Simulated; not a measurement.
# AlRu (Pm-3m): optical mode 1 T1u, moving along [110] against strain, fitted and tested on a withheld row

System: AlRu (Pm-3m), 1 Al and 1 Ru in the cell. From the study “AlRu (Pm-3m): modes against uniaxial strain along [110]”.

Method: DFT LDA, scalar-relativistic, plane waves, PAW; PAW set soft_1. Settings shared by all rows: cutoff 420 eV. These are harmonic frequencies at zero temperature: anharmonic shifts, linewidths and thermal expansion are left out. The runs are without spin polarisation, although the cell has an odd electron count. The PAW files were made for PBE; the program adapts parts of them to the functional of the run, but their partial waves stay those of PBE, an approximation that was not tested in this session. Only the zone centre was solved, so an instability at another wavevector cannot show here.

Optical modes are counted from below at rest and tracked from member to member by their patterns, and modes that stay within 0.3 cm⁻¹ of each other stand once; labels, where given, are those at rest; the edges not held and the atoms are relaxed in each cell; all runs use 16×16×16 k points and Methfessel-Paxton smearing of 0.2 eV.

Computed values, one withheld:

| strain (%) | optical mode 1 T1u, moving along [110] (cm⁻¹) |
| --- | --- |
| -4 | 363.58 |
| -3 | 354.59 |
| -2 | 345.19 |
| -1 | 335.45 |
| 0 | 325.35 |
| 1 | 314.93 |
| 2 | ? |
| 3 | 293.26 |
| 4 | 282.00 |

**Question.** Choose a law, fit it, and give the withheld optical mode 1 T1u, moving along [110] (strain = 2 %).

**Law.** A mode that keeps its pattern shifts smoothly with strain, linearly at first; a cubic holds the slope and its change. In symbols, ω = c0 + c1 x + c2 x² + c3 x³, x in %, with optical mode 1 T1u, moving along [110] in cm⁻¹.

**Fit.** Least squares on 8 rows gives c0 = 325.352, c1 = -10.2556, c2 = -0.15978 and c3 = 0.0036511.

| strain (%) | computed | fit | computed − fit |
| --- | --- | --- | --- |
| -4 | 363.58 | 363.584 | -0.004 |
| -3 | 354.59 | 354.582 | 0.008 |
| -2 | 345.19 | 345.195 | -0.005 |
| -1 | 335.45 | 335.444 | 0.006 |
| 0 | 325.35 | 325.352 | -0.002 |
| 1 | 314.93 | 314.940 | -0.010 |
| 3 | 293.26 | 293.246 | 0.014 |
| 4 | 282.00 | 282.007 | -0.007 |

At zero strain the mode shifts by -10.3 cm⁻¹, or -3.15 %, for each percent of strain.

**Prediction.** At strain = 2 % the law predicts 304.231 cm⁻¹. The computed value is 304.24 cm⁻¹, 0.009 above the prediction (under 0.1 % of it). The row lies between fitted rows, so this is an interpolation. The miss is about equal to the rms residual of the fit, 0.008.

Wall times in the study that this comes from, which may hold more runs than are used here (LDA, AlRu, 2 atoms, cutoff 420 eV), all on 4 threads of Arm Neoverse V1, shared host:

| run | k-mesh | runs | wall time |
| --- | --- | --- | --- |
| cell relaxation | 6×6×6 | 1 | 1.1 s |
| cell relaxation | 14×14×14 | 1 | 2.3 s |
| cell relaxation | 16×16×16 | 9 | 2.8 to 16 s each |
| DFPT phonons | 16×16×16 | 9 | 8.8 to 41 s each |

[Hosts, paths, dates, database ids (printed as entryN), source tags and the programs' standing remarks are cut or masked in the printed files.]
